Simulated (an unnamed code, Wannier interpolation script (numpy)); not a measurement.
## Strain and the Hall conductivities of ZrCu

Aim: follow the Hall conductivities of ZrCu as the cell is strained.

Program: the unnamed code. Level of theory: LDA, plane waves, spinors with spin–orbit coupling; Wannier interpolation. Results are calculated unless marked as measured.

### 1. Set-up

The structure is cubic, space group Pm-3m (No. 221). The conventional cell has a = 3.253 Å, b = 3.253 Å, c = 3.253 Å, α = 90.00°, β = 90.00°, γ = 90.00°. Zr has 8 Cu at 2.82 Å nearest. Nearest to Cu lie 8 Zr at 2.82 Å. Farther neighbours are not listed.

The cell is taken from the Materials Project. The cell comes from a database of computed structures and need not be a phase that has been made.

### 2. SCF on spinors, the unnamed code

Without spin–orbit coupling the spin Hall conductivity of a non-magnetic crystal vanishes, so the run uses two-component states. It also sets the energy scale for the windows of the Wannier step. A path through the zone is solved too, as a test for the model.

File input.yaml:

```yaml
crystal:
  lattice:
    - [3.25266425, 0.0, 0.0]
    - [0.0, 3.25266425, 0.0]
    - [0.0, 0.0, 3.25266425]
  atoms:
    - { symbol: Zr, position: [0.5, 0.5, 0.5] }
    - { symbol: Cu, position: [0.0, 0.0, 0.0] }
kpoints:
  mp_grid: { grid: [7, 7, 7] }
  band_path:
    path:
      - [0.0, 0.0, 0.0]
      - [0.0, 0.5, 0.0]
      - [0.5, 0.5, 0.0]
      - [0.0, 0.0, 0.0]
      - [0.5, 0.5, 0.5]
      - [0.0, 0.5, 0.0]
    npoints: 15
scf:
  occupations: { method: fermi_dirac, width: 0.05 }
  n_extra_bands: 23
  max_iter: 120
hamiltonian:
  xc: lda
magnetization:
  noncollinear: true
  spin_orbit: true
output:
  write_bands: true
  eigenvalues: true
checkpoint:
  write: ck
```

On the command line:

```bash
$ dft run input.yaml --threads 4 --pin off --max-ram 9216MiB --backend cpu --events-out ev --progress --plain --runs-dir out
```

Numbers of over 12 decimals in the logs are rounded to 6 here.

Output:

```text
scf.n_extra_bands = 23 over 31 filled bands (N_el = 31.0): the run solves 54 bands
Engine: dft, x86_64-unknown-linux-gnu
Pseudopotentials: kind: paw_fr
Pseudopotential: Zr, paw_fr, valence charge 12, recommended cutoff 420 eV (normal), Zr.paw#standard-fr
Pseudopotential: Cu, paw_fr, valence charge 19, recommended cutoff 420 eV (normal), Cu.paw#standard-fr
Functional definition: SPW92
[...]
k-point 0: bands = [... 27 lower, 11.9943, 14.8683, 14.8683, 14.8683, 14.8683, 18.8844, 18.8844, 18.8844, ... 19 higher]
  k-point 1: bands = [... 27 lower, 11.9975, 14.7876, 14.7876, 14.9278, 14.9278, 17.9559, 17.9559, 18.0467, ... 19 higher]
  k-point 2: bands = [... 27 lower, 12.0233, 14.5584, 14.5584, 14.5763, 14.5763, 16.7387, 16.7387, 16.8226, ... 19 higher]
  k-point 19: bands = [... 27 lower, 12.3656, 12.9923, 12.9923, 13.0222, 13.0222, 18.1821, 18.1821, 19.3520, ... 19 higher]
[key lines of the parts left out:]
SCF converged after 12 iterations
Magnetization: |M| = 0.0000 μB,  M = (+0.0000, +0.0000, +0.0000) μB
Free energy (F): -10634.543195 eV
Fermi energy:    14.947423 eV
```

Elapsed: 4.7 s, on 4 threads of Intel Xeon Platinum 8488C (Sapphire Rapids), shared host; peak memory 0.58 GiB.

Numbers from this step:

| Property | Result |
| --- | --- |
| Fermi energy | 14.95 eV |

The run, held to time reversal, converged; its Fermi energy lies at 14.95 eV on this program's zero.

### 3. Overlaps and projections

The dense sums are done on a tight-binding model made from this coarse mesh. The frozen window covers the Fermi energy, where the model has to be best; the outer window reaches high to give the trial orbitals states to project on.

Trial orbitals: Zr 5s, Zr 5p, Zr 4d, Cu 4s, Cu 4p and Cu 3d (36 spinor functions). The windows are counted from the Fermi energy of the run before: outer to 37.3 eV above it, frozen to 3.0 eV.

input.yaml, the sections that differ from step 2:

```yaml
kpoints:
  mp_grid: { grid: [7, 7, 7] }
checkpoint:
  read: ck
output:
  wannier:
    kmesh: [4, 4, 4]
    projections:
      - { species: Zr, l: s, shell: 5 }
      - { species: Zr, l: p, shell: 5 }
      - { species: Zr, l: d, shell: 4 }
      - { species: Cu, l: s, shell: 4 }
      - { species: Cu, l: p, shell: 4 }
      - { species: Cu, l: d, shell: 3 }
    seedname: w
    disentanglement: { window: [7.57, 52.28], frozen_window: [7.57, 17.95] }
# crystal, scf, hamiltonian, magnetization: as in step 2
```

Output:

```text
Zr: the file doesn't list 5p, so it is added from the neutral free atom; the dataset's partial waves leave at most 3.6e-4 of an orbital's norm unspanned inside its sphere
Cu: the file doesn't list 4p, so it is added from the neutral free atom; the dataset's partial waves leave at most 7.2e-4 of an orbital's norm unspanned inside its sphere
[...]
Crystal: 2 atoms, lattice volume = 34.413 Å³
[...]
k-point 0: bands = [... 27 lower, 11.9944, 14.8683, 14.8683, 14.8683, 14.8683, 18.8844, 18.8844, 18.8844, ... 19 higher]
  k-point 1: bands = [... 27 lower, 11.9976, 14.7876, 14.7876, 14.9278, 14.9278, 17.9559, 17.9559, 18.0467, ... 19 higher]
  k-point 2: bands = [... 27 lower, 12.0234, 14.5584, 14.5584, 14.5763, 14.5763, 16.7387, 16.7387, 16.8226, ... 19 higher]
  k-point 19: bands = [... 27 lower, 12.3656, 12.9924, 12.9924, 13.0223, 13.0223, 18.1822, 18.1822, 19.3520, ... 19 higher]
[key lines of the parts left out:]
SCF converged after 3 iterations
Magnetization: |M| = 0.0000 μB,  M = (+0.0000, +0.0000, +0.0000) μB
Free energy (F): -10634.543195 eV
Fermi energy:    14.947428 eV
```

It took 9.5 s on 4 threads; peak memory 0.78 GiB.

The run warns that some states missed the solver's threshold; the test on the path below shows whether that reached the model.

The run wrote the overlaps, projections and energies for the next step.

### 4. Interpolation on dense meshes

Now the model is summed over the zone. Several meshes show the convergence; the finer ones use the symmetry of the state to skip equivalent points.

A script picks the subspace from the projections, lowers the spread by a short descent, and takes spin and orbital operators from the orthonormalised projections. Pairs of states closer than 0.02 eV are damped in the spin and orbital sums (the key broadening serves the optics alone). Meshes are rounded to multiples of the Wannier mesh, and the results are averaged over the point group, which imposes its zeros and equalities. The tops of the windows are set anew from the energies on the Wannier mesh. The key l_leaves_out drops the listed p shells from the orbital operator. 

File berry.in:

```
seed = w
model = projections
fermi_energy = 14.94742
temperature = 300
threads = 4
electrons = 15
meshes = 24 24 24  52 52 52  76 76 76
reduce_mesh = true
outer_window = 7.57 51.10
frozen_window = 7.57 17.95
subspace_iterations = 15
spread_steps = 150
start = atomic
l_leaves_out = 2 5  # p shells of the metals
broadening = 0.1
bands_file = bands.tsv
path = 0 0 0  0 0.5 0  0.5 0.5 0  0 0 0  0.5 0.5 0.5  0 0.5 0
check_window = 1.5
```

On the command line:

```bash
$ python berry.py berry.in
```

Output:

```text
Wannier interpolation of Berry-phase quantities

 bands 86, functions 36, k-points 64 (4 4 4), neighbours 6
 states in the outer window: 62 to 68; frozen: 16 to 22
 subspace: Omega_I = 28.7789 A^2 after 15 iterations; least singular value of the projections 6.32e-02; spread descent 40 steps; share on the trial orbitals 0.9893
 total spread 46.1098 A^2
   n      centre (A)                     spread (A^2)
   1    1.6263    1.6263    1.6263     1.7299
   2    1.6263    1.6263    1.6263     1.7299
   3    1.6263    1.6263    1.6263     2.2504
   4    1.6263    1.6263    1.6263     2.2504
   5    1.6263    1.6263    1.6263     2.2507
   6    1.6263    1.6263    1.6263     2.2507
[...]
sums are averaged over 96 operations of the point group (48 with time reversal)
 Fermi level of the model for 15 electrons at 300 K: 14.9881 eV (+41 meV from the typed one)

 bands on the path within 1.5 eV of the Fermi level: miss against the run's own, r.m.s. 30.4 meV, largest 113 meV (668 levels)
 model ready after 8 s

 anomalous Hall conductivity at the Fermi level (S/cm)
   mesh            T = 0: yz          zx          xy    |  T: yz          zx          xy       seconds   points summed
   24   24   24          0.0         0.0         0.0  |         0.0         0.0         0.0       9.1     13824
   52   52   52          0.0         0.0         0.0  |         0.0         0.0         0.0       3.8      5376
   76   76   76          0.0         0.0         0.0  |         0.0         0.0         0.0       9.3     14080
 mesh 24 24 24: spin Hall z:xy x:yz y:zx     147.6     147.6     147.6; orbital    3784.6    3784.6    3784.6; Nernst   0.000   0.000   0.000
 mesh 52 52 52: spin Hall z:xy x:yz y:zx     152.7     152.7     152.7; orbital    3788.3    3788.3    3788.3; Nernst   0.000   0.000   0.000
 mesh 76 76 76: spin Hall z:xy x:yz y:zx     149.5     149.5     149.5; orbital    3790.1    3790.1    3790.1; Nernst   0.000   0.000   0.000
 largest part removed by the averaging on the shifted mesh 24 24 24 (noise of model and mesh): ahc 0, shc 4, ohc 23

 at the Fermi level, T = 300 K: states below 15.000, density of states 3.033 /eV a cell
[...]
plasma energies xx yy zz (eV):    5.172    5.172    5.172
[...]
spin Hall conductivity ((hbar/e) S/cm); rows current, columns field
   x         0.0        0.0        0.0
             0.0        0.0      149.5
             0.0     -149.5        0.0
   y         0.0        0.0     -149.5
             0.0        0.0        0.0
           149.5        0.0        0.0
   z         0.0      149.5        0.0
          -149.5        0.0        0.0
             0.0        0.0        0.0
 orbital (atom-centred) Hall conductivity ((hbar/e) S/cm); rows current, columns field
   x         0.0        0.0        0.0
             0.0        0.0     3790.1
             0.0    -3790.1        0.0
   y         0.0        0.0    -3790.1
             0.0        0.0        0.0
          3790.1        0.0        0.0
   z         0.0     3790.1        0.0
         -3790.1        0.0        0.0
             0.0        0.0        0.0
[...]
done after 30 s
```

It took 30 s on 4 threads; peak memory 0.33 GiB.

Counting electrons on the dense mesh moves the Fermi energy by +41 meV from the typed one; the mesh and smearing of the self-consistent run and the miss of the model all enter. All sums of the script use the moved value.

The model follows the run's bands within 1.5 eV of the Fermi energy to 30 meV r.m.s. and 113 meV at worst, inside the 50 and 400 meV that were set as limits.

On the meshes from coarse to fine the spin Hall component z:xy at 300 K reads 148, 153 and 150 (hbar/e) S/cm. The last step changes it by about 2 %, so at the Fermi energy the sum has settled for this model.

T = 300 K, mesh [76, 76, 76]. The spin Hall conductivity, z:xy = x:yz = y:zx by shift of the Fermi energy, zero at the neutral filling:

```csv
shift of the Fermi energy (eV),"spin Hall conductivity, z:xy = x:yz = y:zx ((hbar/e) S/cm)"
-1.50,173
-1.35,177
-1.20,179
-1.05,183
-0.95,187
-0.80,193
-0.65,198
-0.50,192
-0.35,174
-0.20,160
-0.05,151
0.00,150
0.05,150
0.20,23.2
0.35,-184
0.50,-202
0.65,-177
0.80,-177
0.95,-101
1.05,-210
1.20,-276
1.35,-332
1.50,-675
```

### 5. The state with spin–orbit coupling, the unnamed code

The cell is changed (volume strain +0.060, counted from the unstrained cell), and the chain is run anew.

The cell differs from the one that the last finished run ended in (a 3.253 → 3.316 Å, b 3.253 → 3.316 Å, c 3.253 → 3.316 Å).

input.yaml, the sections that differ from step 3:

```yaml
crystal:
  lattice:
    - [3.31645818, 0.0, 0.0]
    - [0.0, 3.31645818, 0.0]
    - [0.0, 0.0, 3.31645818]
  atoms:
    - { symbol: Zr, position: [0.5, 0.5, 0.5] }
    - { symbol: Cu, position: [0.0, 0.0, 0.0] }
kpoints:
  mp_grid: { grid: [6, 6, 6] }
  band_path:
    path:
      - [0.0, 0.0, 0.0]
      - [0.0, 0.5, 0.0]
      - [0.5, 0.5, 0.0]
      - [0.0, 0.0, 0.0]
      - [0.5, 0.5, 0.5]
      - [0.0, 0.5, 0.0]
    npoints: 15
output:
  write_bands: true
  eigenvalues: true
checkpoint:
  write: ck
# scf, hamiltonian, magnetization: as in step 3
```

On the command line:

```bash
$ dft run input.yaml --threads 4 --pin off --max-ram 9216MiB --backend cpu --events-out ev --progress --plain --runs-dir out
```

Output:

```text
[...]
Crystal: 2 atoms, lattice volume = 36.477 Å³
Basis set: ecut = 420 eV, 739 PW (Γ)
Bands: 54, of which v1, the nominal top of the filled ones, is band 31 counted from 1 (30 counted from 0)
Symmetry: 48 space group operations + 48 with time reversal
[...]
k-points: 20 of 216
Projection manifold: j_resolved (fully-relativistic pseudo-atomic orbitals)
[...]
k-point 0: bands = [... 27 lower, 11.1095, 13.8319, 13.8319, 13.8319, 13.8319, 17.5688, 17.5688, 17.5688, ... 19 higher]
  k-point 1: bands = [... 27 lower, 11.1135, 13.7387, 13.7387, 13.8751, 13.8751, 16.5322, 16.5322, 16.6190, ... 19 higher]
  k-point 2: bands = [... 27 lower, 11.1455, 13.1352, 13.1352, 13.5135, 13.5135, 15.3365, 15.3365, 15.4131, ... 19 higher]
  k-point 19: bands = [... 27 lower, 11.7082, 11.7259, 11.7259, 11.7259, 11.7259, 16.2369, 16.2369, 18.8783, ... 19 higher]
[key lines of the parts left out:]
SCF converged after 12 iterations
Magnetization: |M| = 0.0000 μB,  M = (+0.0000, +0.0000, +0.0000) μB
Free energy (F): -10634.432575 eV
Fermi energy:    13.904524 eV
```

It took 4.6 s on 4 threads; peak memory 0.59 GiB; 17 s of CPU time.

Read from the output:

* Fermi energy: 13.90 eV

The run, held to time reversal, converged; its Fermi energy lies at 13.90 eV on this program's zero.

### 6. Overlaps and projections

The Wannier step is made anew for this run.

Trial orbitals: Zr 5s, Zr 5p, Zr 4d, Cu 4s, Cu 4p and Cu 3d (36 spinor functions). The windows are counted from the Fermi energy of the run before: outer to 35.9 eV above it, frozen to 3.0 eV.

input.yaml, the sections that differ from step 5:

```yaml
kpoints:
  mp_grid: { grid: [6, 6, 6] }
checkpoint:
  read: ck
output:
  wannier:
    kmesh: [4, 4, 4]
    projections:
      - { species: Zr, l: s, shell: 5 }
      - { species: Zr, l: p, shell: 5 }
      - { species: Zr, l: d, shell: 4 }
      - { species: Cu, l: s, shell: 4 }
      - { species: Cu, l: p, shell: 4 }
      - { species: Cu, l: d, shell: 3 }
    seedname: w
    disentanglement: { window: [6.78, 49.81], frozen_window: [6.78, 16.9] }
# crystal, scf, hamiltonian, magnetization: as in step 5
```

Output:

```text
[...]
Crystal: 2 atoms, lattice volume = 36.477 Å³
Basis set: ecut = 420 eV, 739 PW (Γ)
Bands: 54, of which v1, the nominal top of the filled ones, is band 31 counted from 1 (30 counted from 0)
Symmetry: 48 space group operations + 48 with time reversal
[...]
k-points: 20 of 216
Projection manifold: j_resolved (fully-relativistic pseudo-atomic orbitals)
[...]
k-point 0: bands = [... 27 lower, 11.1095, 13.8319, 13.8319, 13.8319, 13.8319, 17.5688, 17.5688, 17.5688, ... 19 higher]
  k-point 1: bands = [... 27 lower, 11.1135, 13.7387, 13.7387, 13.8751, 13.8751, 16.5322, 16.5322, 16.6190, ... 19 higher]
  k-point 2: bands = [... 27 lower, 11.1455, 13.1352, 13.1352, 13.5135, 13.5135, 15.3364, 15.3364, 15.4131, ... 19 higher]
  k-point 19: bands = [... 27 lower, 11.7082, 11.7259, 11.7259, 11.7259, 11.7259, 16.2369, 16.2369, 18.8783, ... 19 higher]
[key lines of the parts left out:]
SCF converged after 3 iterations
Magnetization: |M| = 0.0000 μB,  M = (+0.0000, +0.0000, +0.0000) μB
Free energy (F): -10634.432575 eV
Fermi energy:    13.904510 eV
```

Run time: 9.7 s. Hardware: 4 threads; peak memory 0.79 GiB.

The run warns that some states missed the solver's threshold; the test on the path below shows whether that reached the model.

The run wrote the overlaps, projections and energies for the next step.

### 7. Berry-phase sums

The script again builds its own model from the overlaps and sums it.

Edit berry.in of step 4 so:

```diff
@@ -2,3 +2,3 @@
 model = projections
-fermi_energy = 14.94742
+fermi_energy = 13.90452
 temperature = 300
@@ -8,4 +8,4 @@
 reduce_mesh = true
-outer_window = 7.57 51.10
-frozen_window = 7.57 17.95
+outer_window = 6.78 48.43
+frozen_window = 6.78 16.90
 subspace_iterations = 15
```

On the command line:

```bash
$ python berry.py berry.in
```

Output:

```text
Wannier interpolation of Berry-phase quantities

 bands 86, functions 36, k-points 64 (4 4 4), neighbours 6
 states in the outer window: 60 to 66; frozen: 16 to 22
 subspace: Omega_I = 29.3516 A^2 after 15 iterations; least singular value of the projections 6.95e-02; spread descent 30 steps; share on the trial orbitals 0.9897
 total spread 47.1922 A^2
   n      centre (A)                     spread (A^2)
   1    1.6582    1.6582    1.6582     1.7651
   2    1.6582    1.6582    1.6582     1.7651
   3    1.6582    1.6582    1.6582     2.3131
   4    1.6582    1.6582    1.6582     2.3131
   5    1.6582    1.6582    1.6582     2.3134
   6    1.6582    1.6582    1.6582     2.3134
[...]
sums are averaged over 96 operations of the point group (48 with time reversal)
 Fermi level of the model for 15 electrons at 300 K: 13.9510 eV (+46 meV from the typed one)

 bands on the path within 1.5 eV of the Fermi level: miss against the run's own, r.m.s. 29.2 meV, largest 107 meV (694 levels)
 model ready after 7 s

 anomalous Hall conductivity at the Fermi level (S/cm)
   mesh            T = 0: yz          zx          xy    |  T: yz          zx          xy       seconds   points summed
   24   24   24          0.0         0.0         0.0  |         0.0         0.0         0.0       9.2     13824
   52   52   52          0.0         0.0         0.0  |         0.0         0.0         0.0       3.8      5376
   76   76   76          0.0         0.0         0.0  |         0.0         0.0         0.0      10.1     14080
 mesh 24 24 24: spin Hall z:xy x:yz y:zx     123.3     123.3     123.3; orbital    3682.3    3682.3    3682.3; Nernst   0.000   0.000   0.000
 mesh 52 52 52: spin Hall z:xy x:yz y:zx     123.9     123.9     123.9; orbital    3692.2    3692.2    3692.2; Nernst   0.000   0.000   0.000
 mesh 76 76 76: spin Hall z:xy x:yz y:zx     121.2     121.2     121.2; orbital    3689.7    3689.7    3689.7; Nernst   0.000   0.000   0.000
 largest part removed by the averaging on the shifted mesh 24 24 24 (noise of model and mesh): ahc 0, shc 3, ohc 21

 at the Fermi level, T = 300 K: states below 15.000, density of states 3.213 /eV a cell
[...]
plasma energies xx yy zz (eV):    4.846    4.846    4.846
[...]
spin Hall conductivity ((hbar/e) S/cm); rows current, columns field
   x         0.0        0.0        0.0
             0.0        0.0      121.2
             0.0     -121.2        0.0
   y         0.0        0.0     -121.2
             0.0        0.0        0.0
           121.2        0.0        0.0
   z         0.0      121.2        0.0
          -121.2        0.0        0.0
             0.0        0.0        0.0
 orbital (atom-centred) Hall conductivity ((hbar/e) S/cm); rows current, columns field
   x         0.0        0.0        0.0
             0.0        0.0     3689.7
             0.0    -3689.7        0.0
   y         0.0        0.0    -3689.7
             0.0        0.0        0.0
          3689.7        0.0        0.0
   z         0.0     3689.7        0.0
         -3689.7        0.0        0.0
             0.0        0.0        0.0
[...]
done after 30 s
```

Run time: 30 s. Hardware: 4 threads; peak memory 0.33 GiB.

Counting electrons on the dense mesh moves the Fermi energy by +46 meV from the typed one; the mesh and smearing of the self-consistent run and the miss of the model all enter. All sums of the script use the moved value.

The model follows the run's bands within 1.5 eV of the Fermi energy to 29 meV r.m.s. and 107 meV at worst, inside the 50 and 400 meV that were set as limits.

On the meshes from coarse to fine the spin Hall component z:xy at 300 K reads 123, 124 and 121 (hbar/e) S/cm. The last step changes it by about 2 %, so at the Fermi energy the sum has settled for this model.

[end of part 1 of 2]

[Logs and program files are shortened in this print: banners, set-up blocks, solver, clock and traceback lines can be left out without a mark of their own.]

[Logs are printed without paths, hosts, clocks, repeated set-up lines and the standing remarks that a program may print on its own settings, such as how far it seeks lower states.]

[Hosts, paths, dates, database ids (printed as entryN), source tags and the programs' standing remarks are cut or masked in the printed files.]

[Where a cell is said to come from a database of computed structures, the database is the Materials Project.]

[Lattice constants of own cells that a recipe calls measured were typed without a cited source.]
